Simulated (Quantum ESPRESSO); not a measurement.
# AlP (F-43m): phonons by level of theory, part 2 of 4

How much do the vibrations of AlP (F-43m) move from one level of theory to another?

Quantum ESPRESSO 7.5; DFT LDA, scalar-relativistic, plane waves, PseudoDojo norm-conserving pseudopotentials.

So far. Step 2 (A probe with smearing): A gap of 1.4 eV opens on this mesh, so the crystal is taken as an insulator; the start stands at -1.1 GPa. Step 4 (Self-consistent run for the response): The cell stands at -0.002 GPa, close enough for phonons.

The database entry behind the starting cell differs from later determinations by our own check (0.1 to 0.3 % short, probably kX units), so it need not match the best structure at ambient conditions.

## (5) Zone-centre response

At q = 0 one unit cell holds all displacements; symmetry groups them into irreducible representations that are solved one by one. The response to a field gives ε∞ and the Born charges, which polar modes need.

File ph.in:

```
phonons
&INPUTPH
  prefix = 'x'
  outdir = './tmp'
  fildyn = 'g.dyn'
  tr2_ph = 1.0d-18
  epsil  = .true.
/
0.000000000000 0.000000000000 0.000000000000
```

On the command line:

```
> OMP_NUM_THREADS=1 mpirun -n 4 ph.x -nk 4 -in ph.in > ph.out
```

What it wrote:

```text
[banners, grids, parts of the stress and lines that vanish by symmetry left out]
[banner, memory and clock lines left out]
Program PHONON v.7.5

     ./tmp/x.save/

     IMPORTANT: XC functional enforced from input :
     Exchange-correlation= PW
                           (   1   4   0   0   0   0   0)
     Any further DFT definition will be discarded
     Please, verify this is what you really want

     G-vector sticks info

     Reading collected, re-writing distributed wavefunctions in ./tmp/

     Number and degeneracy of irreps per q-point
       N         xq(1)         xq(2)         xq(3)   N irreps
       1   0.000000000   0.000000000   0.000000000       2
        3   3

     Calculation of q =    0.0000000   0.0000000   0.0000000

     phonons

     bravais-lattice index     =            0
     lattice parameter (alat)  =       7.2512  a.u.
     unit-cell volume          =     269.5934 (a.u.)^3
     number of atoms/cell      =            2
     number of atomic types    =            2
     kinetic-energy cut-off    =      48.0000  Ry
     charge density cut-off    =     192.0000  Ry
     convergence threshold     =      1.0E-18
     beta                      =       0.7000
     number of iterations used =            4
     Exchange-correlation= PW
                           (   1   4   0   0   0   0   0)

     celldm(1)=    7.25117  celldm(2)=    0.00000  celldm(3)=    0.00000
     celldm(4)=    0.00000  celldm(5)=    0.00000  celldm(6)=    0.00000

     crystal axes: (cart. coord. in units of alat)
               a(1) = (  0.0000  0.7071  0.7071 )
               a(2) = (  0.7071  0.0000  0.7071 )
               a(3) = (  0.7071  0.7071  0.0000 )

     reciprocal axes: (cart. coord. in units 2 pi/alat)
               b(1) = ( -0.7071  0.7071  0.7071 )
               b(2) = (  0.7071 -0.7071  0.7071 )
               b(3) = (  0.7071  0.7071 -0.7071 )

     Atoms inside the unit cell:

     Cartesian axes

     site n.  atom      mass           positions (alat units)
        1  Al     26.9815   tau(    1) = (    0.00000    0.00000    0.00000  )
        2  P      30.9738   tau(    2) = (    0.35355    0.35355    0.35355  )

     Computing dynamical matrix for
                    q = (   0.0000000   0.0000000   0.0000000 )

     25 Sym.Ops. (with q -> -q+G )

     G cutoff =  255.7159  (  12039 G-vectors)     FFT grid: ( 32, 32, 32)
     number of k points=    29
                       cart. coord. in units 2pi/alat
        k(    1) = (   0.0000000   0.0000000   0.0000000), wk =   0.0039062
        k(    2) = (   0.0883883   0.0883883  -0.0883883), wk =   0.0312500
        k(    3) = (   0.1767767   0.1767767  -0.1767767), wk =   0.0312500
        [... further k-points left out ...]

     PseudoPot. # 1 for Al read from file:
     ./pseudo/Al.upf
     Pseudo is Norm-conserving + core correction, Zval =  3.0
     Using radial grid of 1854 points,  6 beta functions with:
                l(1) =   0
                l(2) =   0
                l(3) =   1
                l(4) =   1
                l(5) =   2
                l(6) =   2

     PseudoPot. # 2 for P  read from file:
     ./pseudo/P.upf
     Pseudo is Norm-conserving + core correction, Zval =  5.0
     Using radial grid of 1298 points,  6 beta functions with:
                l(1) =   0
                l(2) =   0
                l(3) =   1
                l(4) =   1
                l(5) =   2
                l(6) =   2

     Mode symmetry, T_d (-43m)  point group:

     Electric field:
     Dielectric constant
     Born effective charges as d Force / d E

     Atomic displacements:
     There are    2 irreducible representations

     Representation     1      3 modes -  To be done

     Representation     2      3 modes -  To be done

     Alpha used in Ewald sum =   2.0000

     Electric Fields Calculation

      iter #   1   av.it.:   6.9
      thresh= 1.000E-02 alpha_mix =  0.700 |ddv_scf|^2 =  6.176E-07

      iter #   2   av.it.:  11.3
      thresh= 7.859E-05 alpha_mix =  0.700 |ddv_scf|^2 =  5.531E-08

      iter #   3   av.it.:  11.2
      thresh= 2.352E-05 alpha_mix =  0.700 |ddv_scf|^2 =  2.769E-10

      iter #   4   av.it.:  11.5
      thresh= 1.664E-06 alpha_mix =  0.700 |ddv_scf|^2 =  1.763E-12

      iter #   5   av.it.:  10.6
      thresh= 1.328E-07 alpha_mix =  0.700 |ddv_scf|^2 =  2.757E-14

      iter #   6   av.it.:  11.0
      thresh= 1.661E-08 alpha_mix =  0.700 |ddv_scf|^2 =  8.441E-17

      iter #   7   av.it.:  11.4
      thresh= 9.187E-10 alpha_mix =  0.700 |ddv_scf|^2 =  6.492E-19

     End of electric fields calculation

          Dielectric constant in cartesian axis

          (       8.560347821      -0.000000000      -0.000000000 )
          (      -0.000000000       8.560347821      -0.000000000 )
          (      -0.000000000      -0.000000000       8.560347821 )

          Effective charges (d Force / dE) in cartesian axis without acoustic sum rule applied (asr)

           atom    1  Al    Mean Z*:        2.19399
      Ex  (        2.19399       -0.00000        0.00000 )
      Ey  (       -0.00000        2.19399        0.00000 )
      Ez  (        0.00000        0.00000        2.19399 )
           atom    2  P     Mean Z*:       -2.24544
      Ex  (       -2.24544        0.00000        0.00000 )
      Ey  (        0.00000       -2.24544        0.00000 )
      Ez  (        0.00000        0.00000       -2.24544 )

          Effective charges Sum: Mean:       -0.05145
             -0.05145        0.00000        0.00000
              0.00000       -0.05145        0.00000
              0.00000        0.00000       -0.05145

          Effective charges (d Force / dE) in cartesian axis with asr applied:
           atom    1  Al    Mean Z*:        2.21971
      E*x (        2.21971       -0.00000       -0.00000 )
      E*y (       -0.00000        2.21971       -0.00000 )
      E*z (       -0.00000       -0.00000        2.21971 )
           atom    2  P     Mean Z*:       -2.21971
      E*x (       -2.21971        0.00000        0.00000 )
      E*y (        0.00000       -2.21971        0.00000 )
      E*z (        0.00000        0.00000       -2.21971 )

     Representation #   1 modes #   1   2   3

     Self-consistent Calculation

      iter #   1   av.it.:   6.3
      thresh= 1.000E-02 alpha_mix =  0.700 |ddv_scf|^2 =  1.452E-07

      iter #   2   av.it.:  11.6
      thresh= 3.810E-05 alpha_mix =  0.700 |ddv_scf|^2 =  1.238E-08

      iter #   3   av.it.:  11.4
      thresh= 1.113E-05 alpha_mix =  0.700 |ddv_scf|^2 =  1.177E-10

      iter #   4   av.it.:  11.4
      thresh= 1.085E-06 alpha_mix =  0.700 |ddv_scf|^2 =  4.109E-13

      iter #   5   av.it.:  11.1
      thresh= 6.410E-08 alpha_mix =  0.700 |ddv_scf|^2 =  1.438E-14

      iter #   6   av.it.:  11.5
      thresh= 1.199E-08 alpha_mix =  0.700 |ddv_scf|^2 =  3.940E-17

      iter #   7   av.it.:  11.5
      thresh= 6.277E-10 alpha_mix =  0.700 |ddv_scf|^2 =  1.107E-18

      iter #   8   av.it.:  11.4
      thresh= 1.052E-10 alpha_mix =  0.700 |ddv_scf|^2 =  1.107E-20

     End of self-consistent calculation

     Convergence has been achieved

     Representation #   2 modes #   4   5   6

     Self-consistent Calculation

      iter #   1   av.it.:   5.1
      thresh= 1.000E-02 alpha_mix =  0.700 |ddv_scf|^2 =  4.590E-09

      iter #   2   av.it.:  11.4
      thresh= 6.775E-06 alpha_mix =  0.700 |ddv_scf|^2 =  2.562E-10

      iter #   3   av.it.:  11.5
      thresh= 1.601E-06 alpha_mix =  0.700 |ddv_scf|^2 =  1.874E-11

      iter #   4   av.it.:  11.5
      thresh= 4.329E-07 alpha_mix =  0.700 |ddv_scf|^2 =  4.417E-13

      iter #   5   av.it.:  11.5
      thresh= 6.646E-08 alpha_mix =  0.700 |ddv_scf|^2 =  4.735E-15

      iter #   6   av.it.:  11.8
      thresh= 6.881E-09 alpha_mix =  0.700 |ddv_scf|^2 =  3.005E-17

      iter #   7   av.it.:  11.4
      thresh= 5.482E-10 alpha_mix =  0.700 |ddv_scf|^2 =  1.043E-18

      iter #   8   av.it.:  11.1
      thresh= 1.021E-10 alpha_mix =  0.700 |ddv_scf|^2 =  1.516E-20

     End of self-consistent calculation

     Convergence has been achieved

     Number of q in the star =    1
     List of q in the star:
          1   0.000000000   0.000000000   0.000000000

          Dielectric constant in cartesian axis

          (       8.560347821      -0.000000000      -0.000000000 )
          (      -0.000000000       8.560347821      -0.000000000 )
          (      -0.000000000      -0.000000000       8.560347821 )

          Effective charges (d Force / dE) in cartesian axis without acoustic sum rule applied (asr)

           atom    1  Al    Mean Z*:        2.19399
      Ex  (        2.19399       -0.00000        0.00000 )
      Ey  (       -0.00000        2.19399        0.00000 )
      Ez  (        0.00000        0.00000        2.19399 )
           atom    2  P     Mean Z*:       -2.24544
      Ex  (       -2.24544        0.00000        0.00000 )
      Ey  (        0.00000       -2.24544        0.00000 )
      Ez  (        0.00000        0.00000       -2.24544 )

          Effective charges Sum: Mean:       -0.05145
             -0.05145        0.00000        0.00000
              0.00000       -0.05145        0.00000
              0.00000        0.00000       -0.05145

          Effective charges (d Force / dE) in cartesian axis with asr applied:
           atom    1  Al    Mean Z*:        2.21971
      E*x (        2.21971       -0.00000       -0.00000 )
      E*y (       -0.00000        2.21971       -0.00000 )
      E*z (       -0.00000       -0.00000        2.21971 )
           atom    2  P     Mean Z*:       -2.21971
      E*x (       -2.21971        0.00000        0.00000 )
      E*y (        0.00000       -2.21971        0.00000 )
      E*z (        0.00000        0.00000       -2.21971 )

     Diagonalizing the dynamical matrix

     q = (    0.000000000   0.000000000   0.000000000 )

 **************************************************************************
     freq (    1) =       0.018166 [THz] =       0.605945 [cm-1]
     freq (    2) =       0.018166 [THz] =       0.605945 [cm-1]
     freq (    3) =       0.018166 [THz] =       0.605945 [cm-1]
     freq (    4) =      13.221462 [THz] =     441.020507 [cm-1]
     freq (    5) =      13.221462 [THz] =     441.020507 [cm-1]
     freq (    6) =      13.221462 [THz] =     441.020507 [cm-1]
 **************************************************************************

     Mode symmetry, T_d (-43m)  point group:

     freq (   1-   3) =          0.6  [cm-1]   --> T_2  G_15 P_4   I+R
     freq (   4-   6) =        441.0  [cm-1]   --> T_2  G_15 P_4   I+R
```

Run time: 16 s. Hardware: 4 MPI ranks of Arm Neoverse V1, shared host; 62 s of CPU time.

This step gave:

| Property | Result |
| --- | --- |
| miss of the charge sum rule | 0.05145 e |
| largest acoustic frequency at the zone centre before the sum rule | 0.61 cm⁻¹ |
| highest optical zone-centre mode (no LO-TO term) | 441.0 cm⁻¹ |
| lowest optical zone-centre mode | 441.0 cm⁻¹ |
| mean high-frequency dielectric constant | 8.560 |
| largest Born charge in size (third of the trace) | 2.245 e |

Born charge (rows field, columns displacement), before the sum rule (e), principal values of the symmetric part by kind of site:

| atom | atoms with these values | low | middle | high | mean |
| --- | --- | --- | --- | --- | --- |
| Al1 | 1 | 2.19 | 2.19 | 2.19 | 2.19 |
| P2 | 1 | -2.25 | -2.25 | -2.25 | -2.25 |

In full for P2:

```
-2.25  0.00  0.00
 0.00 -2.25  0.00
 0.00  0.00 -2.25
```

High-frequency dielectric tensor:

```
8.56 0.00 0.00
0.00 8.56 0.00
0.00 0.00 8.56
```

The acoustic modes at Γ come out as far as 0.6 cm⁻¹ from zero, where they should vanish, a small numerical error; the Born charges miss their sum rule by 0.051 e, too much: mesh or cutoff is short for the field response.

## (6) Zone-centre analysis

A rigid shift of the crystal must cost nothing, but grids and finite bases break this; the acoustic sum rule is imposed before the matrix is diagonalised again. With Born charges the intensities follow, and the static dielectric tensor.

File dynmat.in:

```
&INPUT
  fildyn = 'g.dyn'
  asr    = 'simple'
  fileig = 'dynmat.eig'
  lperm  = .true.
/
```

On the command line:

```
> dynmat.x -in dynmat.in > dynmat.out
```

What it wrote:

```text
[banner, memory and clock lines left out]
Program DYNMAT v.7.5

     Reading Dynamical Matrix from file g.dyn
     ...Force constants read
     ...epsilon and Z* read
     A direction for q was not specified:TO-LO splitting will be absent

     Polarizability (A^3 units)
     multiply by 0.284082 for Clausius-Mossotti correction
        24.035024   -0.000000   -0.000000
        -0.000000   24.035024   -0.000000
        -0.000000   -0.000000   24.035024

     IR activities are in (D/A)^2/amu units

# mode   [cm-1]    [THz]      IR
    1     -0.00   -0.0000    0.0000
    2      0.00    0.0000    0.0000
    3      0.00    0.0000    0.0000
    4    441.02   13.2215    7.8831
    5    441.02   13.2215    7.8831
    6    441.02   13.2215    7.8831

Electronic dielectric permittivity tensor (relative, adimensional)
         8.560348   -0.000000   -0.000000
        -0.000000    8.560348   -0.000000
        -0.000000   -0.000000    8.560348

 ... with zone-center polar mode contributions
        10.724156    0.000000    0.000000
         0.000000   10.724156    0.000000
         0.000000    0.000000   10.724156
```

Wall time 0.45 s (1 thread).

This step gave:

| Property | Result |
| --- | --- |
| mean static dielectric constant | 10.72 |

Unit eigenvectors of the mass-weighted matrix after the sum rule; no LO-TO term. Modes at Γ, with each element's share of the kinetic energy:

| mode | frequency (cm⁻¹) | symmetry | Al % | P % |
| --- | --- | --- | --- | --- |
| 1 | 0.0 | acoustic | 47 | 53 |
| 2 | 0.0 | acoustic | 47 | 53 |
| 3 | 0.0 | acoustic | 47 | 53 |
| 4 | 441.0 | T2 | 53 | 47 |
| 5 | 441.0 | T2 | 53 | 47 |
| 6 | 441.0 | T2 | 53 | 47 |

Displacements in mode 6 (441.0 cm⁻¹), the largest set to 1:
```
Al1  0.00  1.00  0.00
P2   0.00 -0.87  0.00
```

Degenerate modes summed, no LO-TO term. Infrared lines, with heights relative to the strongest:

| position (cm⁻¹) | lines merged | label | IR intensity, relative |
| --- | --- | --- | --- |
| 441 | 3 | T2 | 100 |

Static dielectric tensor (ions relaxed, fixed cell):

```
10.72  0.00  0.00
 0.00 10.72  0.00
 0.00  0.00 10.72
```

The rule moves no optical mode by more than 0.1 cm⁻¹.

## (7) The LO-TO splitting (1 0 0)

A longitudinal polar mode sets up a macroscopic field that stiffens it; the term hangs on the direction from which q goes to zero.

File dynmat.in:

```
&INPUT
  fildyn = 'g.dyn'
  asr    = 'simple'
  fileig = 'dynmat.eig'
  q(1)   = 1.0
  q(2)   = 0.0
  q(3)   = 0.0
/
```

On the command line:

```
> dynmat.x -in dynmat.in > dynmat.out
```

What it wrote:

```text
[banner, memory and clock lines left out]
Program DYNMAT v.7.5

     Reading Dynamical Matrix from file g.dyn
     ...Force constants read
     ...epsilon and Z* read

     Polarizability (A^3 units)
     multiply by 0.284082 for Clausius-Mossotti correction
        24.035024   -0.000000   -0.000000
        -0.000000   24.035024   -0.000000
        -0.000000   -0.000000   24.035024

     IR activities are in (D/A)^2/amu units

# mode   [cm-1]    [THz]      IR
    1     -0.00   -0.0000    0.0000
    2      0.00    0.0000    0.0000
    3      0.00    0.0000    0.0000
    4    441.02   13.2215    7.8831
    5    441.02   13.2215    7.8831
    6    493.62   14.7984    7.8831
```

The job ended after 0.44 s (1 thread).

Read from the output:

| Quantity | Value |
| --- | --- |
| highest mode moved by the LO-TO term | 493.6 cm⁻¹ |

Zone-centre frequencies as printed; negative means imaginary. Modes:

| mode | frequency (cm⁻¹) |
| --- | --- |
| 1 | 0 |
| 2 | 0 |
| 3 | 0 |
| 4 | 441 |
| 5 | 441 |
| 6 | 493.6 |

The field moves one mode, from 441 to 494 cm⁻¹; the others stay.

## (8) Relaxing the cell and atoms, PBE, PseudoDojo NC

Each level has its own equilibrium cell, and frequencies belong to that cell.

The potential files change with the level, under the same file names as before.

This step: DFT PBE, scalar-relativistic, plane waves, PseudoDojo norm-conserving pseudopotentials (Quantum ESPRESSO 7.5).

File relax.in:

```
&CONTROL
  calculation   = 'vc-relax'
  prefix        = 'x'
  outdir        = './tmp'
  pseudo_dir    = './pseudo'
  tprnfor       = .true.
  tstress       = .true.
  forc_conv_thr = 2.0d-05
  etot_conv_thr = 1.0d-07
  nstep         = 40
/
&SYSTEM
  ibrav       = 0
  nat         = 2
  ntyp        = 2
  ecutwfc     = 53
  occupations = 'fixed'
  nbnd        = 6
/
&ELECTRONS
  conv_thr         = 1.0d-11
  mixing_beta      = 0.7
  electron_maxstep = 100
/
&IONS
/
&CELL
  press_conv_thr = 0.2
/
ATOMIC_SPECIES
 Al     26.9815  Al.upf
 P      30.9738  P.upf
CELL_PARAMETERS angstrom
     0.000000000    2.713277529    2.713277529
     2.713277529    0.000000000    2.713277529
     2.713277529    2.713277529    0.000000000
ATOMIC_POSITIONS crystal
 Al     0.000000000   0.000000000   0.000000000
 P      0.250000000   0.250000000   0.250000000
K_POINTS automatic
 8 8 8 0 0 0
```

On the command line:

```
> OMP_NUM_THREADS=1 mpirun -n 4 pw.x -nk 4 -in relax.in > relax.out
```

What it wrote:

```text
[banners, grids, parts of the stress and lines that vanish by symmetry left out]
[banner, memory and clock lines left out]
Program PWSCF v.7.5

[...]
kinetic-energy cutoff     =      53.0000  Ry
     charge density cutoff     =     212.0000  Ry
     scf convergence threshold =      1.0E-11
[...]
energy convergence thresh.=      1.0E-07
     force convergence thresh. =      2.0E-05
     press convergence thresh. =      2.0E-01
     Exchange-correlation= PBE
                           (   1   4   3   4   0   0   0)
[...]
24 Sym. Ops. (no inversion) found
[...]
number of k points=    29
[...]
End of self-consistent calculation
[...]
highest occupied, lowest unoccupied level (ev):     5.2097    6.7486
!    total energy              =     -18.57599894 Ry
[...]
convergence has been achieved in  11 iterations
[...]
kinetic-energy cutoff     =      53.0000  Ry
     charge density cutoff     =     212.0000  Ry
     scf convergence threshold =      1.0E-13
[...]
press convergence thresh. =      2.0E-01
     Exchange-correlation= PBE
                           (   1   4   3   4   0   0   0)
[...]
24 Sym. Ops. (no inversion) found
[...]
number of k points=    29
[...]
c_bands:  1 eigenvalues not converged
[...]
End of self-consistent calculation
[...]
highest occupied, lowest unoccupied level (ev):     4.7915    6.4165
!    total energy              =     -18.57756768 Ry
[...]
convergence has been achieved in  13 iterations
[...]
atom    1 type  1   force =     0.00000000    0.00000000    0.00000000
     atom    2 type  2   force =     0.00000000    0.00000000    0.00000000
     Total force =     0.000000     Total SCF correction =     0.000000
[...]
total   stress  (Ry/bohr**3)                   (kbar)     P=        0.03
[...]
XML data file, charge density, pseudopotentials, collected wavefunctions
```

The job ended after 12 s (4 MPI ranks).

Relaxation path:

| step | energy less that of the first step (eV) | largest force (eV/Å) | pressure (GPa) | volume (Å³) |
| --- | --- | --- | --- | --- |
| 1 | 0.0000 | 0.0000 | 3.96 | 39.95 |
| 2 | -0.0152 | 0.0000 | 2.06 | 40.76 |
| 3 | -0.0213 | 0.0000 | 0.15 | 41.67 |
| 4 | -0.0213 | 0.0000 | 0.01 | 41.74 |
| 5 | -0.0213 | 0.0000 | 0.00 | 41.74 |
| 6 | -0.0213 | 0.0000 | 0.00 | 41.74 |

| conventional cell, symmetrised | before | after | change |
| --- | --- | --- | --- |
| a (Å) | 5.427 | 5.506 | +1.5 % |
| b (Å) | 5.427 | 5.506 | +1.5 % |
| c (Å) | 5.427 | 5.506 | +1.5 % |
| volume (Å³/atom) | 19.97 | 20.87 | +4.5 % |

Final coordinates:

```cif
data_structure
_symmetry_space_group_name_H-M 'P 1'
_symmetry_Int_Tables_number 1
_cell_length_a 3.8936
_cell_length_b 3.8936
_cell_length_c 3.8936
_cell_angle_alpha 60.000
_cell_angle_beta 60.000
_cell_angle_gamma 60.000
_cell_volume 41.74
loop_
_atom_site_label
_atom_site_type_symbol
_atom_site_fract_x
_atom_site_fract_y
_atom_site_fract_z
_atom_site_occupancy
Al1 Al 0.00000 0.00000 0.00000 1
P2 P 0.25000 0.25000 0.25000 1
```

This step gave:

```yaml
volume_per_atom: 20.87 Å³
pressure: 0.003000 GPa
gap_on_the_k_mesh: 1.625 eV
```

The volume changes by +4.5 % from the cell with which this run began.

(Continued in part 3 of 4.)

[Host names and launcher messages were left out of these logs when they were recorded.]

[Logs are printed without paths, hosts, clocks, repeated set-up lines and the standing remarks that a program may print on its own settings, such as how far it seeks lower states.]

[Hosts, paths, dates, database ids (printed as entryN), source tags and the programs' standing remarks are cut or masked in the printed files.]
